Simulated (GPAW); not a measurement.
## Quasiparticle gap of GeSe in GPAW

Wanted: ground state, empty states, screening and self-energy for GeSe.

Program: GPAW 26.7.0. Level of theory: LDA and many-body steps on it, plane waves. Results are calculated unless marked as measured.

Report form: the programs' logs are mostly left out.

The database entry behind the starting cell differs from later determinations by our own check (about 0.3 % short), so it need not match the best structure at ambient conditions.

## Step 1: Starting point

The cell holds 4 atoms: 2 Ge and 2 Se. Its edges and angles: a = 3.820 Å, b = 4.380 Å, c = 13.800 Å, α = 90.0°, β = 90.0°, γ = 90.0°. It derives from GeSe. Vacuum lies along c.

As a file:

```
Ge Se
1.0
     3.82000    0.00000    0.00000
     0.00000    4.38000    0.00000
     0.00000    0.00000   13.80000
Ge Se
2 2
Direct
  0.75000 0.60600 0.39914
  0.25000 0.10600 0.60086
  0.75000 0.49700 0.57975
  0.25000 0.99700 0.42025
```

## Step 2: Ground state

This step: GPAW 26.7.0; DFT, LDA, plane waves, PAW.

The ground-state density comes first.

run.py

```python
import json
import numpy as np
from gpaw.mpi import world
from ase import Atoms
from gpaw import GPAW, PW, FermiDirac

atoms = Atoms(['Ge', 'Ge', 'Se', 'Se'],
    cell=[[3.8200000000, 0.0000000000, 0.0000000000],
      [0.0000000000, 4.3800000000, 0.0000000000],
      [0.0000000000, 0.0000000000, 13.8000000000]],
    scaled_positions=[[0.7500000000, 0.6060000000, 0.3991369565],
      [0.2500000000, 0.1060000000, 0.6008630435],
      [0.7500000000, 0.4970000000, 0.5797521739],
      [0.2500000000, 0.9970000000, 0.4202478261]],
    pbc=(True, True, False))
calc = GPAW(mode=PW(450),
    xc='LDA',
    kpts={'size': (10, 8, 1), 'gamma': True},
    occupations=FermiDirac(0.001),
    nbands=-8,
    convergence={'density': 1e-6, 'bands': -3},
    maxiter=100,
    txt='gs.txt')
atoms.calc = calc
res = {'energy': atoms.get_potential_energy(), 'forces': atoms.get_forces(), 'stress': atoms.get_stress()}
kpts = calc.get_ibz_k_points()
res['kpts'] = kpts
res['eigenvalues'] = [calc.get_eigenvalues(kpt=k) for k in range(len(kpts))]
res['n_electrons'] = calc.get_number_of_electrons()
calc.write('gs.gpw')

if world.rank == 0:
    with open('result.json', 'w') as f:
        json.dump(res, f, default=lambda x: x.tolist())
```

Command:

```bash
mpirun -n 4 gpaw python run.py
```

Wall time 16 s (4 MPI ranks of Arm Neoverse V2, shared host); peak memory 0.84 GiB; 65 s of CPU time.

This step gave:

| Quantity | Value |
| --- | --- |
| total energy | -19.03 eV |
| gap | 1.098 eV |
| k of the valence top | 0, 0.375, 0 |
| k of the conduction bottom | 0, 0, 0 |
| least direct gap | 1.104 eV |

The gap is indirect, with the least direct gap 0.006 eV higher.

## Step 3: Bands along the symmetry lines

Levels along a band path, at the cheap level, show where the edges lie and whether the meshes to come will hold them.

run.py

```python
import json
import numpy as np
from gpaw.mpi import world
from gpaw import GPAW

path = [[0.000000, 0.000000, 0.000000],
    [0.062500, 0.000000, 0.000000],
    [0.125000, 0.000000, 0.000000],
    [0.187500, 0.000000, 0.000000],
    [0.250000, 0.000000, 0.000000],
    [0.312500, 0.000000, 0.000000],
    [0.375000, 0.000000, 0.000000],
    [0.437500, 0.000000, 0.000000],
    [0.500000, 0.000000, 0.000000],
    [0.500000, 0.062500, 0.000000],
    [0.500000, 0.125000, 0.000000],
    [0.500000, 0.187500, 0.000000],
    [0.500000, 0.250000, 0.000000],
    [0.500000, 0.312500, 0.000000],
    [0.500000, 0.375000, 0.000000],
    [0.500000, 0.437500, 0.000000],
    [0.500000, 0.500000, 0.000000],
    [0.437500, 0.500000, 0.000000],
    [0.375000, 0.500000, 0.000000],
    [0.312500, 0.500000, 0.000000],
    [0.250000, 0.500000, 0.000000],
    [0.187500, 0.500000, 0.000000],
    [0.125000, 0.500000, 0.000000],
    [0.062500, 0.500000, 0.000000],
    [0.000000, 0.500000, 0.000000],
    [0.000000, 0.437500, 0.000000],
    [0.000000, 0.375000, 0.000000],
    [0.000000, 0.312500, 0.000000],
    [0.000000, 0.250000, 0.000000],
    [0.000000, 0.187500, 0.000000],
    [0.000000, 0.125000, 0.000000],
    [0.000000, 0.062500, 0.000000],
    [0.000000, 0.000000, 0.000000]]
calc = GPAW('gs.gpw').fixed_density(kpts=path,
    symmetry='off',
    nbands=20,
    convergence={'bands': 16},
    txt='bands.txt')
res = {}
kpts = calc.get_ibz_k_points()
res['kpts'] = kpts
res['eigenvalues'] = [calc.get_eigenvalues(kpt=k) for k in range(len(kpts))]
res['n_electrons'] = calc.get_number_of_electrons()

if world.rank == 0:
    with open('result.json', 'w') as f:
        json.dump(res, f, default=lambda x: x.tolist())
```

Command:

```bash
mpirun -n 4 gpaw python run.py
```

Run time: 10 s. Hardware: 4 MPI ranks; peak memory 0.89 GiB.

Numbers from this step:

| Quantity | Value |
| --- | --- |
| gap | 1.098 eV |
| k of the valence top | 0, 0.375, 0 |
| k of the conduction bottom | 0, 0, 0 |
| least direct gap | 1.104 eV |

The gap is 1.098 eV, as in the run before at this level.

Electronic bands along the path, in eV, zero at the top of the highest filled band:

| point | band 7 | band 8 | band 9 | band 10 | band 11 | band 12 | band 13 | band 14 |
| --- | --- | --- | --- | --- | --- | --- | --- | --- |
| Γ | -2.99 | -1.70 | -1.48 | -0.01 | 1.10 | 2.67 | 3.21 | 4.01 |
| halfway | -2.89 | -1.80 | -1.14 | -0.54 | 1.62 | 1.85 | 2.90 | 3.48 |
| X | -2.05 | -2.05 | -1.29 | -1.29 | 1.49 | 1.49 | 2.19 | 2.19 |
| halfway | -2.85 | -2.85 | -1.46 | -1.46 | 2.42 | 2.42 | 3.52 | 3.52 |
| S | -3.67 | -3.67 | -1.53 | -1.53 | 3.03 | 3.03 | 4.82 | 4.82 |
| halfway | -2.51 | -2.51 | -1.29 | -1.29 | 2.76 | 2.76 | 3.82 | 3.82 |
| Y | -1.87 | -1.87 | -0.55 | -0.55 | 1.85 | 1.85 | 2.93 | 2.93 |
| halfway | -2.62 | -1.45 | -0.86 | -0.54 | 1.73 | 1.99 | 2.96 | 3.11 |
| Γ | -2.99 | -1.70 | -1.48 | -0.01 | 1.10 | 2.67 | 3.21 | 4.01 |

## Step 4: Empty states on the mesh, 6×4×1 mesh, 253 bands

The sums over transitions need many empty states on a uniform mesh; this step solves for them.

run.py

```python
import json
import numpy as np
from gpaw.mpi import world
from gpaw import GPAW

calc = GPAW('gs.gpw').fixed_density(kpts={'size': (6, 4, 1), 'gamma': True},
    nbands=295,
    convergence={'bands': 253},
    update_fermi_level=True,
    txt='nscf.txt')
calc.write('full.gpw', mode='all')
res = {}
kpts = calc.get_ibz_k_points()
res['kpts'] = kpts
res['eigenvalues'] = [calc.get_eigenvalues(kpt=k) for k in range(len(kpts))]
res['n_electrons'] = calc.get_number_of_electrons()

if world.rank == 0:
    with open('result.json', 'w') as f:
        json.dump(res, f, default=lambda x: x.tolist())
```

Command:

```bash
mpirun -n 4 gpaw python run.py
```

The job ended after 3.2 min (4 MPI ranks; peak memory 1.4 GiB).

This step gave:

```yaml
gap: 1.104 eV
k_of_the_valence_top: 0, 0, 0
k_of_the_conduction_bottom: 0, 0, 0
least_direct_gap: 1.104 eV
k_points_computed: 14
lowest_point_of_the_top_converged_band_above_the_valence_top: 57.4034 eV
```

On this mesh the gap is 1.104 eV.

## Step 5: Screening and self-energy, 6×4×1 mesh, 113 bands, screening to 36 eV

G0W0 replaces the xc potential by the self-energy, built once from these orbitals. Only a window of levels is corrected, while the sums run over the empty bands that the input names.

This step: G0W0 on LDA, plane waves, PAW.

run.py

```python
import json
import numpy as np
from gpaw.mpi import world
from gpaw.response.g0w0 import G0W0

gw = G0W0('full.gpw',
    filename='gw',
    kpts=[0],
    bands=(8, 12),
    ecut=36,
    nbands=113,
    truncation='2D',
    integrate_gamma='sphere',
    q0_correction=True,
    frequencies={'type': 'nonlinear', 'domega0': 0.15, 'omega2': 15.0},
    eta=0.1,
    nblocksmax=True)
gw.calculate()
res = {mode: {k: v for k, v in r.items() if k != 'sigma_eskwn'}
       for mode, r in gw.all_results.items()}

if world.rank == 0:
    with open('result.json', 'w') as f:
        json.dump(res, f, default=lambda x: x.tolist())
```

Command:

```bash
mpirun -n 4 gpaw python run.py
```

It took 49 s on 4 MPI ranks; peak memory 1.4 GiB; 3.3 min of CPU time.

Numbers from this step:

| Item | Value |
| --- | --- |
| G0W0 gap on the points computed | 1.894 eV |
| least direct G0W0 gap on the computed points | 1.894 eV |
| Z at the valence top | 0.7399 |
| Z at the conduction bottom | 0.7566 |
| starting gap on the mesh | 1.104 eV |
| k of the valence top | 0, 0, 0 |
| k of the conduction bottom | 0, 0, 0 |

The gap on the mesh goes from 1.10 eV to 1.89 eV, a correction of +0.79 eV.

Limits: finite bands, cutoff and mesh; no spin-orbit coupling. v1 is the top filled band, c1 the lowest empty one. The levels before and after the correction (eV, zero at the valence-band top of each column):

|  | conduction bottom | valence top |
| --- | --- | --- |
| Kohn-Sham | 1.10 | 0.00 |
| G0W0 | 1.89 | 0.00 |

|  | level | energy (eV) |
| --- | --- | --- |
| Kohn-Sham | Γ v2 | -1.474 |
| Kohn-Sham | Γ v1 | 0.000 |
| Kohn-Sham | Γ c1 | 1.104 |
| Kohn-Sham | Γ c2 | 2.672 |
| G0W0 | Γ v2 | -1.520 |
| G0W0 | Γ v1 | 0.000 |
| G0W0 | Γ c1 | 1.894 |
| G0W0 | Γ c2 | 3.537 |

## Step 6: Where the time went

Times are wall times on 4 MPI ranks of Arm Neoverse V2, shared host, good to a factor of about two.

| step | time | share | memory (GiB) |
| --- | --- | --- | --- |
| ground state | 16 s | 6 % | 0.84 |
| bands along the symmetry lines | 10 s | 4 % | 0.89 |
| empty states on the mesh | 3.2 min | 72 % | 1.4 |
| screening and self-energy | 49 s | 18 % | 1.4 |

## Step 7: Outcome

* LDA gap: 1.10 eV, indirect (only 6 meV under the direct gap)
* G0W0 gap on the mesh: 1.89 eV
* GW settings: 6×4×1 mesh, 113 bands, screening to 36 eV, full frequency, Hilbert transform
* known limits: not at the basis limit; no spin-orbit coupling

G0W0 moves the gap on the mesh from 1.10 eV to 1.89 eV (+0.79 eV), with Z of 0.74 and 0.76 at the edges. Only 1 of the mesh's irreducible points was corrected, so a valley elsewhere could overtake. The dearest step here is «empty states on the mesh». Bands and cutoff are finite, so the gap is not at the basis limit. The miss can reach some tenths of an eV and take either sign; the mesh is an error of its own. These stock PAW sets were not made for GW; the filled d or f shell of Ge and Se lies in the frozen core, which bears on start and correction. In the G0W0 run levels were corrected at 1 k point alone, so a gap called «on the mesh» is the least over those, and an edge elsewhere would be missed. Mesh or cutoff lie under what a gap needs, so these runs test behaviour and cost; their gaps are not to be quoted. The many-body steps are scalar-relativistic: spin-orbit coupling is not in them.

[Paths, hosts, dates, memory and timing lines, banners, echoed tables and standing remarks are left out of the program output.]

[Logs are printed without paths, hosts, clocks, repeated set-up lines and the standing remarks that a program may print on its own settings, such as how far it seeks lower states.]

[Runs of the session that timed out or met a known fault of the program may be left out.]

[Hosts, paths, dates, database ids (printed as entryN), source tags and the programs' standing remarks are cut or masked in the printed files.]
